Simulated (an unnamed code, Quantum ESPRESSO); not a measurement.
# Optical response of a layer of PbO2 (model structure)

A sheet has no bulk dielectric constant, so the results for PbO2 (model structure) are given per area. The structure is a model built here, which may or may not match a known phase. The cell is first relaxed with the unnamed code.

Main program and level: Quantum ESPRESSO 7.5; DFT, PBE, plane waves with norm-conserving potentials (PseudoDojo), scalar-relativistic, independent-particle optical response without local fields and without the non-local commutator.

This account leaves out most program logs.

## 1. Set-up

The cell holds 3 atoms: 1 Pb and 2 O. Cell: a = 3.309 Å, b = 3.309 Å, c = 27.956 Å, α = 90.0°, β = 90.0°, γ = 60.0°. All Sn replaced by Pb in a single layer of SnO2. Vacuum lies along c. The height across the vacuum is the one that the program set for its solve, not the one typed.

## 2. Relaxation

The structure was built or cut out here, so it is relaxed before any spectrum is computed.

This step: DFT, PBE, plane-wave PAW, default files, scalar-relativistic, relaxation (unnamed code).

File input.yaml:

```yaml
crystal:
  lattice:
    - [3.3093720308, -2.9e-09, 0.0]
    - [1.6546860179, 2.8660002478, 0.0]
    - [0.0, 0.0, 18.03074667]
  atoms:
    - { symbol: Pb, position: [0.3333333333, 0.3333333333, 0.5] }
    - { symbol: O, position: [0.0, 0.0, 0.44237743] }
    - { symbol: O, position: [0.6666666667, 0.6666666667, 0.55762257] }
  periodic: [true, true, false]
kpoints:
  mp_grid: { grid: [8, 8, 1] }
scf:
  occupations: { method: fermi_dirac, width: 0.05 }
hamiltonian:
  xc: pbe
output:
  forces: true
  stress: true
relax:
  f_tol: 0.02
  max_steps: 50
  cell: {}
```

The run is started by

```sh
dft run input.yaml --threads 4 --pin off --max-ram 8192MiB --backend cpu --events-out ev --progress --plain --runs-dir out
```

The job ended after 5.8 s (4 threads of Arm Neoverse V1, shared host; peak memory 0.52 GiB; 20 s of CPU time).

With the open boundary the program solves in a cell lengthened to 28.0 Å along the normal; volumes below are of that cell.

Relaxation path:

| step | energy less that of the first step (eV) | largest force component (eV/Å) | volume (Å³) |
| --- | --- | --- | --- |
| 1 | 0.0000 | 0.8318 | 265.15 |
| 2 | -0.1234 | 0.0346 | 279.37 |
| 3 | -0.1233 | 0.0228 | 281.21 |
| 4 | -0.1234 | 0.0028 | 281.12 |
| 5* | -0.1357 | 0.0017 | 281.12 |
| 6 | -0.1355 | 0.0004 | 282.06 |
| 7* | -0.1359 | 0.0004 | 282.06 |

Relaxation steps marked * repeat the geometry before them on a plane-wave basis chosen anew for their cell, so energy and pressure can jump there.

Forces are held to the 12 operations that the run works with; a distortion that breaks them can't arise in this run.

| cell as run | before | after | change |
| --- | --- | --- | --- |
| a (Å) | 3.309 | 3.413 | +3.1 % |
| b (Å) | 3.309 | 3.413 | +3.1 % |

The atoms that moved most (Å, along periodic axes as changes of fractional coordinates times the final cell, across vacuum about the mean position):

| atom | dx | dy | dz | length |
| --- | --- | --- | --- | --- |
| O3 | 0.000 | 0.000 | 0.023 | 0.023 |
| O2 | 0.000 | 0.000 | -0.023 | 0.023 |

Final coordinates:

```xyz
3
Lattice="3.4133 0.0000 0.0000 1.7066 2.9560 0.0000 0.0000 0.0000 27.9559" Properties=species:S:1:pos:R:3
Pb    1.7066    0.9853    9.0154
O     0.0000    0.0000    7.9534
O     3.4133    1.9707   10.0773
```

The relaxation ends with a largest force component of 3.9e-4 eV/Å.

## 3. Ground state

The self-consistent density comes first; it also tells whether there is a gap, which decides the occupations and the need for a Drude term.

This step: DFT, PBE, plane waves with norm-conserving potentials (PseudoDojo), scalar-relativistic, ground state (Quantum ESPRESSO 7.5).

The cell differs from the one that the last finished run ended in (c 27.956 → 18.031 Å).

File scf.in:

```
&control
  calculation = 'scf'
  prefix = 'x'
  outdir = './tmp'
  pseudo_dir = './'
  verbosity = 'high'
/
&system
  ibrav = 0
  nat = 3
  ntyp = 2
  ecutwfc = 90
  occupations = 'smearing'
  smearing = 'fd'
  degauss = 0.003675
  nbnd = 17
/
&electrons
  conv_thr = 1e-09
  electron_maxstep = 100
/
ATOMIC_SPECIES
  Pb 1.0 Pb.upf
  O 1.0 O.upf
CELL_PARAMETERS angstrom
  3.413266694541 -0.000000003030 0.000000000000
  1.706633349895 2.955975665849 0.000000000000
  0.000000000000 0.000000000000 18.030746670000
ATOMIC_POSITIONS crystal
  Pb 0.333333333333 0.333333333333 0.500000000000
  O 0.000000000000 1.000000000000 0.441104743400
  O 0.666666666667 0.666666666667 0.558895256600
K_POINTS automatic
  8 8 1 0 0 0
```

The run is started by

```sh
mpirun -n 4 pw.x -nk 4 -in scf.in
```

Hardware: 4 MPI ranks.

Read-outs, printed or worked out from the files:

- total energy: -206.7 Ry
- gap on the k-mesh: 1.255 eV
- direct gap on the mesh: 1.618 eV

There is a gap, 1.25 eV on this mesh (points off the mesh can give less), so no carriers' term is needed.

## 4. Ground state with the final occupations

The ground state once more, with the occupations that the first run showed to fit.

scf.in: that of step 3 with these lines changed.

```diff
@@ -12,6 +12,3 @@
   ecutwfc = 90
-  occupations = 'smearing'
-  smearing = 'fd'
-  degauss = 0.003675
-  nbnd = 17
+  occupations = 'fixed'
 /
```

The run is started by

```sh
mpirun -n 4 pw.x -nk 4 -in scf.in
```

Hardware: 4 MPI ranks.

## 5. Bands on the whole mesh, 19×19×1

The response needs many more empty bands than the density does.

This step: DFT, PBE, plane waves with norm-conserving potentials (PseudoDojo), scalar-relativistic, bands at fixed density (Quantum ESPRESSO 7.5).

nscf.in, as its differences from scf.in of step 4:

```diff
@@ -1,3 +1,3 @@
 &control
-  calculation = 'scf'
+  calculation = 'nscf'
   prefix = 'x'
@@ -5,3 +5,2 @@
   pseudo_dir = './'
-  verbosity = 'high'
 /
@@ -13,2 +12,5 @@
   occupations = 'fixed'
+  nbnd = 43
+  nosym = .true.
+  noinv = .true.
 /
@@ -17,2 +19,3 @@
   electron_maxstep = 100
+  diago_full_acc = .true.
 /
@@ -30,2 +33,2 @@
 K_POINTS automatic
-  8 8 1 0 0 0
+  19 19 1 0 0 0
```

The run is started by

```sh
mpirun -n 4 pw.x -nk 4 -in nscf.in
```

## 6. Dielectric function

With the density converged, the vertical transitions are summed over the zone.

This step: DFT, PBE, plane waves with norm-conserving potentials (PseudoDojo), scalar-relativistic, independent-particle optical response without local fields and without the non-local commutator (Quantum ESPRESSO 7.5).

File epsilon.in:

```
&inputpp
  prefix = 'x'
  outdir = './tmp'
  calculation = 'eps'
/
&energy_grid
  smeartype = 'gauss'
  intersmear = 0.2
  wmin = 0.0
  wmax = 15
  nw = 500
/
```

The run is started by

```sh
mpirun -n 4 epsilon.x -nk 4 -in epsilon.in
```

Read-outs, printed or worked out from the files:

* static polarisability along x: 2.415 Å
* strongest absorbance peak: 6.908 eV
* peak absorbance: 16.42 %

Some rows of epsi_x.dat:

```text
# energy grid [eV]     epsi_x  epsi_y  epsi_z
#
    0.120240481    0.002972217    0.002972217    0.004454204
    0.841683367    0.025359467    0.025359467    0.043110788
    1.563126253    0.123954976    0.123954976    0.428461435
    2.284569138    0.987671265    0.987671265    1.786651583
    3.006012024    2.078576843    2.078576843    1.934337912
    3.727454910    1.378930437    1.378930437    0.426472136
    4.448897796    1.297448005    1.297448005    0.662554657
    5.170340681    1.139918435    1.139918435    0.377777470
    5.891783567    2.153648790    2.153648790    0.318252380
    6.613226453    2.109892804    2.109892804    1.002300372
    7.334669339    1.472624405    1.472624405    0.723419005
    8.056112224    0.569567774    0.569567774    0.975590267
    8.777555110    0.484858576    0.484858576    0.698741745
    9.498997996    0.310321625    0.310321625    0.317253049
   10.220440882    0.372722371    0.372722371    0.451021328
   10.941883768    0.437575543    0.437575543    0.602350106
   11.663326653    0.427953677    0.427953677    0.602625840
   12.384769539    0.327991876    0.327991876    0.274037362
   13.106212425    0.282052048    0.282052048    0.291685828
   13.827655311    0.307021270    0.307021270    0.375340871
   14.549098196    0.297628018    0.297628018    0.410411457
```

The absorbance of the free sheet, E ∥ x or y has structure finer than the step of the table below, so its rows give means over 0.5 eV, whole bins alone (the curve runs from 0 to 15 eV). Peaks (eV: height): 3.40: 6.20, 5.62: 10.8, 6.91: 16.4, 11.27: 5.40.

Values under the direct gap are tails of Lorentzian lines. The absorbance of the free sheet, E ∥ x or y by photon energy; means over each step:

| photon energy (eV) | absorbance of the free sheet, E ∥ x or y (%) |
| --- | --- |
| 0.5 | 0.00671 |
| 1.0 | 0.0326 |
| 1.5 | 0.176 |
| 2.0 | 0.952 |
| 2.5 | 3.74 |
| 3.0 | 5.14 |
| 3.5 | 5.01 |
| 4.0 | 4.91 |
| 4.5 | 4.84 |
| 5.0 | 4.99 |
| 5.5 | 8.27 |
| 6.0 | 9.66 |
| 6.5 | 10.8 |
| 7.0 | 13.3 |
| 7.5 | 6.61 |
| 8.0 | 4.13 |
| 8.5 | 3.88 |
| 9.0 | 3.42 |
| 9.5 | 2.77 |
| 10.0 | 3.33 |
| 10.5 | 3.63 |
| 11.0 | 4.38 |
| 11.5 | 4.86 |
| 12.0 | 3.96 |
| 12.5 | 3.21 |
| 13.0 | 3.24 |
| 13.5 | 3.48 |
| 14.0 | 3.91 |
| 14.5 | 3.94 |

The Im polarisability per area, E ∥ x or y has structure finer than the step of the table below, so its rows give means over 0.5 eV, whole bins alone (the curve runs from 0 to 15 eV). Peaks (eV: height): 2.56: 3.66, 2.89: 3.60, 3.37: 3.08, 3.82: 2.30, 5.62: 3.41, 6.88: 4.51.

Values under the direct gap are tails of Lorentzian lines. Table of Im polarisability per area, E ∥ x or y by photon energy; means over each step:

| photon energy (eV) | Im polarisability per area, E ∥ x or y (Å) |
| --- | --- |
| 0.5 | 0.0192 |
| 1.0 | 0.0494 |
| 1.5 | 0.176 |
| 2.0 | 0.738 |
| 2.5 | 2.42 |
| 3.0 | 2.86 |
| 3.5 | 2.39 |
| 4.0 | 2.03 |
| 4.5 | 1.78 |
| 5.0 | 1.65 |
| 5.5 | 2.58 |
| 6.0 | 2.81 |
| 6.5 | 2.92 |
| 7.0 | 3.52 |
| 7.5 | 1.50 |
| 8.0 | 0.848 |
| 8.5 | 0.750 |
| 9.0 | 0.620 |
| 9.5 | 0.472 |
| 10.0 | 0.541 |
| 10.5 | 0.564 |
| 11.0 | 0.654 |
| 11.5 | 0.699 |
| 12.0 | 0.540 |
| 12.5 | 0.417 |
| 13.0 | 0.405 |
| 13.5 | 0.420 |
| 14.0 | 0.456 |
| 14.5 | 0.444 |

Re polarisability per area, E ∥ x or y against photon energy:

| photon energy (eV) | Re polarisability per area, E ∥ x or y (Å) |
| --- | --- |
| 0.0 | 2.41 |
| 0.5 | 2.46 |
| 1.0 | 2.62 |
| 1.5 | 3.01 |
| 2.0 | 3.47 |
| 2.5 | 4.27 |
| 3.0 | 1.46 |
| 3.5 | 0.521 |
| 4.0 | 1.30 |
| 4.5 | 0.778 |
| 5.0 | 1.04 |
| 5.5 | 2.18 |
| 6.0 | 0.240 |
| 6.5 | 0.685 |
| 7.0 | -2.29 |
| 7.5 | -1.77 |
| 8.0 | -1.02 |
| 8.5 | -0.940 |
| 9.0 | -0.763 |
| 9.5 | -0.471 |
| 10.0 | -0.361 |
| 10.5 | -0.332 |
| 11.0 | -0.201 |
| 11.5 | -0.463 |
| 12.0 | -0.420 |
| 12.5 | -0.443 |
| 13.0 | -0.298 |
| 13.5 | -0.264 |
| 14.0 | -0.289 |
| 14.5 | -0.310 |
| 15.0 | -0.362 |

## 7. Outcome

| Property | Result |
| --- | --- |
| static polarisability along x | 2.41 Å |
| strongest absorbance peak | 6.91 eV |
| peak absorbance | 16.4 % |

In words: At this level (PBE, independent particles) the PbO2 sheet has a static in-plane polarisability of 2.41 Å and absorbs 1.9 % of green light at normal incidence. In the base run the highest peak of the absorbance is 16.4 % of normally incident light, at 6.91 eV (E ∥ x, up to 15 eV). Excitons and phonon-assisted transitions are missing, and so are local fields; PBE gaps are as a rule too small, which pulls the onset down and the polarisability up, while the missing spin-orbit coupling works the other way with such heavy atoms. Spin-orbit coupling is left out although heavy atoms are present. epsilon.x leaves out the commutator of the non-local potential, so its intensities are off, as a rule too high. The sum runs over mesh points, so small or evenly spaced maxima can still be ripples of the mesh. In the base run the cell is 18.0 Å high, and the in-plane polarisability is (ε − 1) times that height over 4π; a run in another cell uses its own height. The mesh misses the corner K of the hexagonal zone, so gaps read from it can be too wide where band edges lie there.

[Machine, clock, banner and «Message from routine» lines are left out of the logs.]

[Logs are printed without paths, hosts, clocks, repeated set-up lines and the standing remarks that a program may print on its own settings, such as how far it seeks lower states.]

[Hosts, paths, dates, database ids (printed as entryN), source tags and the programs' standing remarks are cut or masked in the printed files.]
